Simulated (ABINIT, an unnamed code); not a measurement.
# Excitons of RbCl (Pm-3m): kernels and approximations, part 3 of 3

Wanted: excitons and ε₂ of RbCl (Pm-3m), with cost.

ABINIT 10.8.3.22 (patched build) and the unnamed code; LDA and many-body steps on it, plane waves. Known limits of the many-body steps: not at the basis limit; no spin-orbit coupling; coarse k mesh; bindings not settled in the k mesh.

So far. Step 13 (Empty states on the mesh, 4×4×4 mesh, 22 bands): On this mesh the gap is 4.802 eV.

### 14. Denser, shifted k mesh (4×4×4)

This step: Bethe-Salpeter equation on LDA with a scissors shift, plane waves, norm-conserving pseudopotentials.

Contents of run.abi:

```
acell 3*1.0 Angstrom
rprim 
  3.935970510000 0.000000000000 0.000000000000
  0.000000000000 3.935970510000 0.000000000000
  0.000000000000 0.000000000000 3.935970510000
ntypat 2
znucl 37 17
natom 2
typat 1 2
xred 
  0.000000000000 0.000000000000 0.000000000000
  0.500000000000 0.500000000000 0.500000000000
pp_dirpath "pseudos"
pseudos "Rb.upf, Cl.upf"
ecut 24
ngkpt 4 4 4
nshiftk 1
shiftk 0.11 0.21 0.31
kptopt 3
chksymbreak 0
istwfk *1
occopt 1
irdwfk 1
optdriver 99
bs_calctype 1
mbpt_sciss 2.751 eV
bs_loband 6
nband 14
bs_exchange_term 1
bs_coulomb_term 21
bs_coupling 0
bs_algorithm 2
bs_freq_mesh 0 14 0.1 eV
zcut 0.15 eV
ecuteps 3
ecutwfn 12
inclvkb 2
mdf_epsinf 2.73
irdden 1
bs_haydock_niter 300
bs_haydock_tol -0.02 0
indata_prefix "in"
outdata_prefix "out"
tmpdata_prefix "tmp"
```

The run is started by

```bash
abinit run.abi > log
```

Numbers of over 12 decimals in the logs are rounded to 6 here.

The log of the run:

```text
.Version 10.8.3.22 of ABINIT. v10.8.2 released Aug 2026.

 Symmetries : space group Pm -3 m (#221); Bravais cP (primitive cubic)
[... echo of the input left out ...]
== DATASET  1 ==================================================================
-   mpi_nproc: 1, omp_nthreads: -1 (-1 if OMP is not activated)

--- !DatasetInfo
iteration_state: {dtset: 1, }
dimensions: {natom: 2, nkpt: 64, mband: 14, nsppol: 1, nspinor: 1, nspden: 1, mpw: 829, }
cutoff_energies: {ecut:  12.0, pawecutdg:  -1.0, }
[...]
0.1000   2.3158   0.0007   1.9777   0.0003   2.1665   0.0005
   0.2000   2.3165   0.0013   1.9780   0.0005   2.1670   0.0009
[...]
0.8000   2.3299   0.0054   1.9831   0.0021   2.1763   0.0038
   0.9000   2.3337   0.0061   1.9846   0.0024   2.1790   0.0043

== END DATASET(S) ==============================================================
================================================================================

 -outvars: echo values of variables after computation  --------
           etotal      0.0000000000E+00
            nband          14
             nkpt          64
          spgroup         221
 [... the other variables as echoed above ...]

 Calculation completed.
```

Numbers from this step:

```yaml
direct_gap_of_the_transition_levels: 7.638 eV
transitions_in_the_window: 1152
coulomb_term_of_one_mesh_cell: 0.9514 eV
```

The ε₂ has structure finer than the step of the table below, so its rows give means over 0.5 eV, whole bins alone (the curve runs from 0 to 13.9 eV). Peaks (eV: height): BSE 6.70: 2.88, 8.00: 3.85, 8.60: 4.57, 10.50: 2.63, 11.50: 3.62; no electron-hole interaction 10.00: 4.23, 12.60: 4.38; Kohn-Sham, no shift 7.20: 4.24, 9.80: 4.35.

Mean over the three Cartesian directions of q; broadening 0.15 eV; transition window only. Limits: finite bands, cutoff and mesh; no spin-orbit coupling; coarse k mesh; exciton not shown settled in the k mesh. ε₂ against photon energy; means over each step:

| photon energy (eV) | BSE | no electron-hole interaction | Kohn-Sham, no shift |
| --- | --- | --- | --- |
| 0.5 | 0.00234 | 0.00130 | 0.00333 |
| 1.0 | 0.00480 | 0.00263 | 0.00691 |
| 1.5 | 0.00745 | 0.00403 | 0.0109 |
| 2.0 | 0.0105 | 0.00557 | 0.0157 |
| 2.5 | 0.0142 | 0.00730 | 0.0219 |
| 3.0 | 0.0188 | 0.00930 | 0.0304 |
| 3.5 | 0.0249 | 0.0116 | 0.0436 |
| 4.0 | 0.0335 | 0.0145 | 0.0695 |
| 4.5 | 0.0466 | 0.0181 | 0.181 |
| 5.0 | 0.0690 | 0.0229 | 0.525 |
| 5.5 | 0.116 | 0.0295 | 0.632 |
| 6.0 | 0.280 | 0.0395 | 1.07 |
| 6.5 | 1.71 | 0.0569 | 2.18 |
| 7.0 | 1.74 | 0.101 | 3.88 |
| 7.5 | 2.66 | 0.406 | 3.81 |
| 8.0 | 3.45 | 0.519 | 3.42 |
| 8.5 | 3.65 | 0.813 | 2.80 |
| 9.0 | 2.29 | 1.51 | 2.49 |
| 9.5 | 1.85 | 3.09 | 3.37 |
| 10.0 | 2.05 | 4.06 | 3.78 |
| 10.5 | 2.34 | 3.55 | 2.24 |
| 11.0 | 2.03 | 3.18 | 1.40 |
| 11.5 | 3.40 | 2.59 | 0.702 |
| 12.0 | 2.23 | 2.63 | 0.236 |
| 12.5 | 1.42 | 4.06 | 0.100 |
| 13.0 | 0.985 | 2.96 | 0.0605 |
| 13.5 | 0.460 | 1.72 | 0.0432 |

### 15. Window without empty bands

Edit run.abi of step 14 so:

```diff
@@ -15,6 +15,6 @@
 ecut 24
-ngkpt 4 4 4
+ngkpt 2 2 2
 nshiftk 1
-shiftk 0.11 0.21 0.31
-kptopt 3
+shiftk 0 0 0
+kptopt 1
 chksymbreak 0
@@ -27,16 +27,13 @@
 bs_loband 6
-nband 14
+nband 8
 bs_exchange_term 1
-bs_coulomb_term 21
+bs_coulomb_term 11
 bs_coupling 0
-bs_algorithm 2
-bs_freq_mesh 0 14 0.1 eV
+bs_algorithm 1
+bs_freq_mesh 0 10 0.1 eV
 zcut 0.15 eV
-ecuteps 3
+ecuteps 3.6
 ecutwfn 12
 inclvkb 2
-mdf_epsinf 2.73
-irdden 1
-bs_haydock_niter 300
-bs_haydock_tol -0.02 0
+irdscr 1
 indata_prefix "in"
```

The run is started by

```bash
abinit run.abi > log
```

The log of the run:

```text
.Version 10.8.3.22 of ABINIT. v10.8.2 released Aug 2026.

 Symmetries : space group Pm -3 m (#221); Bravais cP (primitive cubic)
================================================================================
 Values of the parameters that define the memory need of the present run
     intxc =       0    ionmov =       0      iscf =       7    lmnmax =       6
     lnmax =       6     mgfft =      24  mpssoang =       3    mqgrid =    3001
     natom =       2  nloc_mem =       1    nspden =       1   nspinor =       1
    nsppol =       1      nsym =      48    n1xccc =    2501    ntypat =       2
    occopt =       1   xclevel =       1
-    mband =           8        mffmem =           1         mkmem =           4
       mpw =         840          nfft =       13824          nkpt =           4
================================================================================
  Rough estimation (10% accuracy) of disk space for files :
================================================================================

--------------------------------------------------------------------------------
------------- Echo of variables that govern the present computation ------------
--------------------------------------------------------------------------------
 -outvars: echo values of preprocessed input variables --------
            acell      1.8897261259E+00  1.8897261259E+00  1.8897261259E+00 Bohr

     bs_algorithm           1
     bs_freq_mesh      0.00000000E+00  3.67493222E-01  3.67493222E-03 Hartree
        bs_loband           6
      chksymbreak           0
             ecut      1.20000000E+01 Hartree
          ecuteps      3.60000000E+00 Hartree
          ecutwfn      1.20000000E+01 Hartree
-          fftalg         112
           irdscr           1
[...]
--- Pseudopotential description ------------------------------------------------
- Rb Generated using ONCVPSP code by D. R. Hamann
- 37.00000   9.00000  180309                  znucl, zion, pspdat
12 -1012 2 -1 2226                            pspcod,pspxc,lmax,lloc,mmax
     nproj     2     2     2
  pspatm : epsatm=   34.43095479
         --- l  ekb(1:nproj) -->
[...]
pspatm: atomic psp has been read  and splines computed

- Cl Generated using ONCVPSP code by D. R. Hamann
- 17.00000   7.00000  180309                  znucl, zion, pspdat
12 -1012 2 -1 1016                            pspcod,pspxc,lmax,lloc,mmax
     nproj     2     2     2
  pspatm : epsatm=    8.88507506
         --- l  ekb(1:nproj) -->
[...]
1    3.854313    1.104197
             2   -2.920207   -0.831515
 pspatm: atomic psp has been read  and splines computed

   6.93056478E+02                                ecore*ucvol(ha*bohr**3)
--------------------------------------------------------------------------------

 ==== K-mesh for the wavefunctions ====
 Number of points in the irreducible wedge :     4
 Reduced coordinates and weights :

     1)     0.00000000E+00  0.00000000E+00  0.00000000E+00       0.12500
     2)     5.00000000E-01  0.00000000E+00  0.00000000E+00       0.37500
     3)     5.00000000E-01  5.00000000E-01  0.00000000E+00       0.37500
[...]
Together with 48 symmetry operations and time-reversal symmetry
 yields     8 points in the full Brillouin Zone.

 ==== Q-mesh for the screening function ====
 Number of points in the irreducible wedge :     4
 Reduced coordinates and weights :

[...]
3)     5.00000000E-01  5.00000000E-01  0.00000000E+00       0.37500
     4)     5.00000000E-01  5.00000000E-01  5.00000000E-01       0.12500

 Together with 48 symmetry operations and time-reversal symmetry
 yields     8 points in the full Brillouin Zone.

--- !ERROR
message: |
    BSp%nbnds cannot be smaller than homo
    while BSp%nbnds = 8 and Dtset%nelect =    16.00

--- from the log ---
BSp%nbnds cannot be smaller than homo
    while BSp%nbnds = 8 and Dtset%nelect =    16.00
```

The run stopped with an error.

The program's words: BSp%nbnds cannot be smaller than homo while BSp%nbnds = 8 and Dtset%nelect =    16.00

The fault put into this input: window without empty bands.

### 16. The runs together

| run | mesh | transitions | broadening (eV) | direct gap (eV) | lowest state (eV) | binding (eV) | mesh cell's term (eV) | tallest peak (eV) | height |
| --- | --- | --- | --- | --- | --- | --- | --- | --- | --- |
| excitons | 2×2×2 | 96 | 0.15 | 7.371 | 5.837 | 1.534 | 1.682 | 5.80 | 10.5 |
| triplet (no exchange term) | 2×2×2 | 72 | 0.15 | 7.371 | 5.720 | 1.651 | 1.682 | - | - |
| beyond Tamm-Dancoff | 2×2×2 | 72 | 0.15 | 7.371 | 5.840 | 1.531 | 1.682 | 5.80 | 9.61 |
| RPA with local fields (no direct term) | 2×2×2 | 96 | 0.15 | 7.371 | - | - | - | 9.60 | 8.57 |
| model screening | 2×2×2 | 96 | 0.15 | 7.371 | - | - | 1.903 | 5.70 | 9.51 |
| denser, shifted k mesh (4×4×4) | 4×4×4 | 1152 | 0.15 | 7.638 | - | - | 0.951 | 8.60 | 4.57 |
| denser, shifted k mesh (4×4×4) | 4×4×4 | 1152 | 0.15 | 7.638 | - | - | 0.951 | 8.60 | 4.57 |

### 17. Summary of results

- excitons: lowest state 5.837 eV (not settled in the k mesh)
- triplet (no exchange term): lowest state 5.720 eV (not settled in the k mesh)
- beyond Tamm-Dancoff: lowest state 5.840 eV (not settled in the k mesh)
- RPA with local fields (no direct term): tallest peak 9.6 eV
- model screening: tallest peak 5.7 eV
- denser, shifted k mesh (4×4×4): tallest peak 8.6 eV
- denser, shifted k mesh (4×4×4): tallest peak 8.6 eV

What this shows: On the 2×2×2 mesh the lowest exciton lies at 5.837 eV, 1.534 eV below the direct gap; one cell of the mesh carries a screened Coulomb term of 1.68 eV, so this binding is not shown settled. Triplet (no exchange term), against «excitons (2×2×2)»: the lowest state moves by −0.117 eV (keys changed: nband, bs_exchange_term and bs_freq_mesh). Triplets are dark. Beyond Tamm-Dancoff, against «excitons (2×2×2)»: the lowest state stays within 0.01 eV (keys changed: nband, bs_coupling and bs_freq_mesh). RPA with local fields (no direct term), against «excitons (2×2×2)»: the tallest peak goes from 5.80 eV to 9.60 eV (keys changed: bs_coulomb_term, bs_algorithm, bs_haydock_niter and bs_haydock_tol). Model screening, against «excitons (2×2×2)»: the tallest peak goes from 5.80 eV to 5.70 eV (keys changed: bs_coulomb_term, bs_algorithm, irdscr, mdf_epsinf, irdden, bs_haydock_niter and bs_haydock_tol). Denser, shifted k mesh (4×4×4), against «model screening (2×2×2)»: the tallest peak goes from 5.70 eV to 8.60 eV (keys changed: ngkpt, shiftk, kptopt, nband, bs_freq_mesh, ecuteps and the band window). Denser, shifted k mesh (4×4×4), against «denser, shifted k mesh (4×4×4)»: the tallest peak stays. For «beyond Tamm-Dancoff» the program prints the energy to 0.01 eV alone, so further digits and smaller shifts mean nothing. A rigid shift treats all transitions alike. In the G0W0 table the openings from the upper filled bands to the empty bands at the same k run from +2.75 to +3.09 eV (median +2.98), where the shift is +2.75 eV, so peaks stand off by such differences. Lines within a few meV of each other can be one level split by numerical noise, or distinct levels. Screening is static and electronic alone, and only transitions inside the band window count. The 2×2×2 mesh is coarse for this cell, which bears on the long-range parts of exchange and screening. The many-body steps are scalar-relativistic: spin-orbit coupling is not in them.

[Paths, hosts, dates, memory and timing lines, banners, echoed tables and standing remarks are left out of the program output.]

[Logs are printed without paths, hosts, clocks, repeated set-up lines and the standing remarks that a program may print on its own settings, such as how far it seeks lower states.]

[Runs of the session that timed out or met a known fault of the program may be left out.]

[Hosts, paths, dates, database ids (printed as entryN), source tags and the programs' standing remarks are cut or masked in the printed files.]

[G0W0 gaps are taken among the corrected bands and points alone; a level outside them can change the order at an edge.]

[Where the unnamed code stands beside ABINIT at settings called matched, ABINIT's density can come from a denser mesh and the files from another edition; pairs whose starting gaps differed by over 0.03 eV were left out, so agreement reads better than it is.]
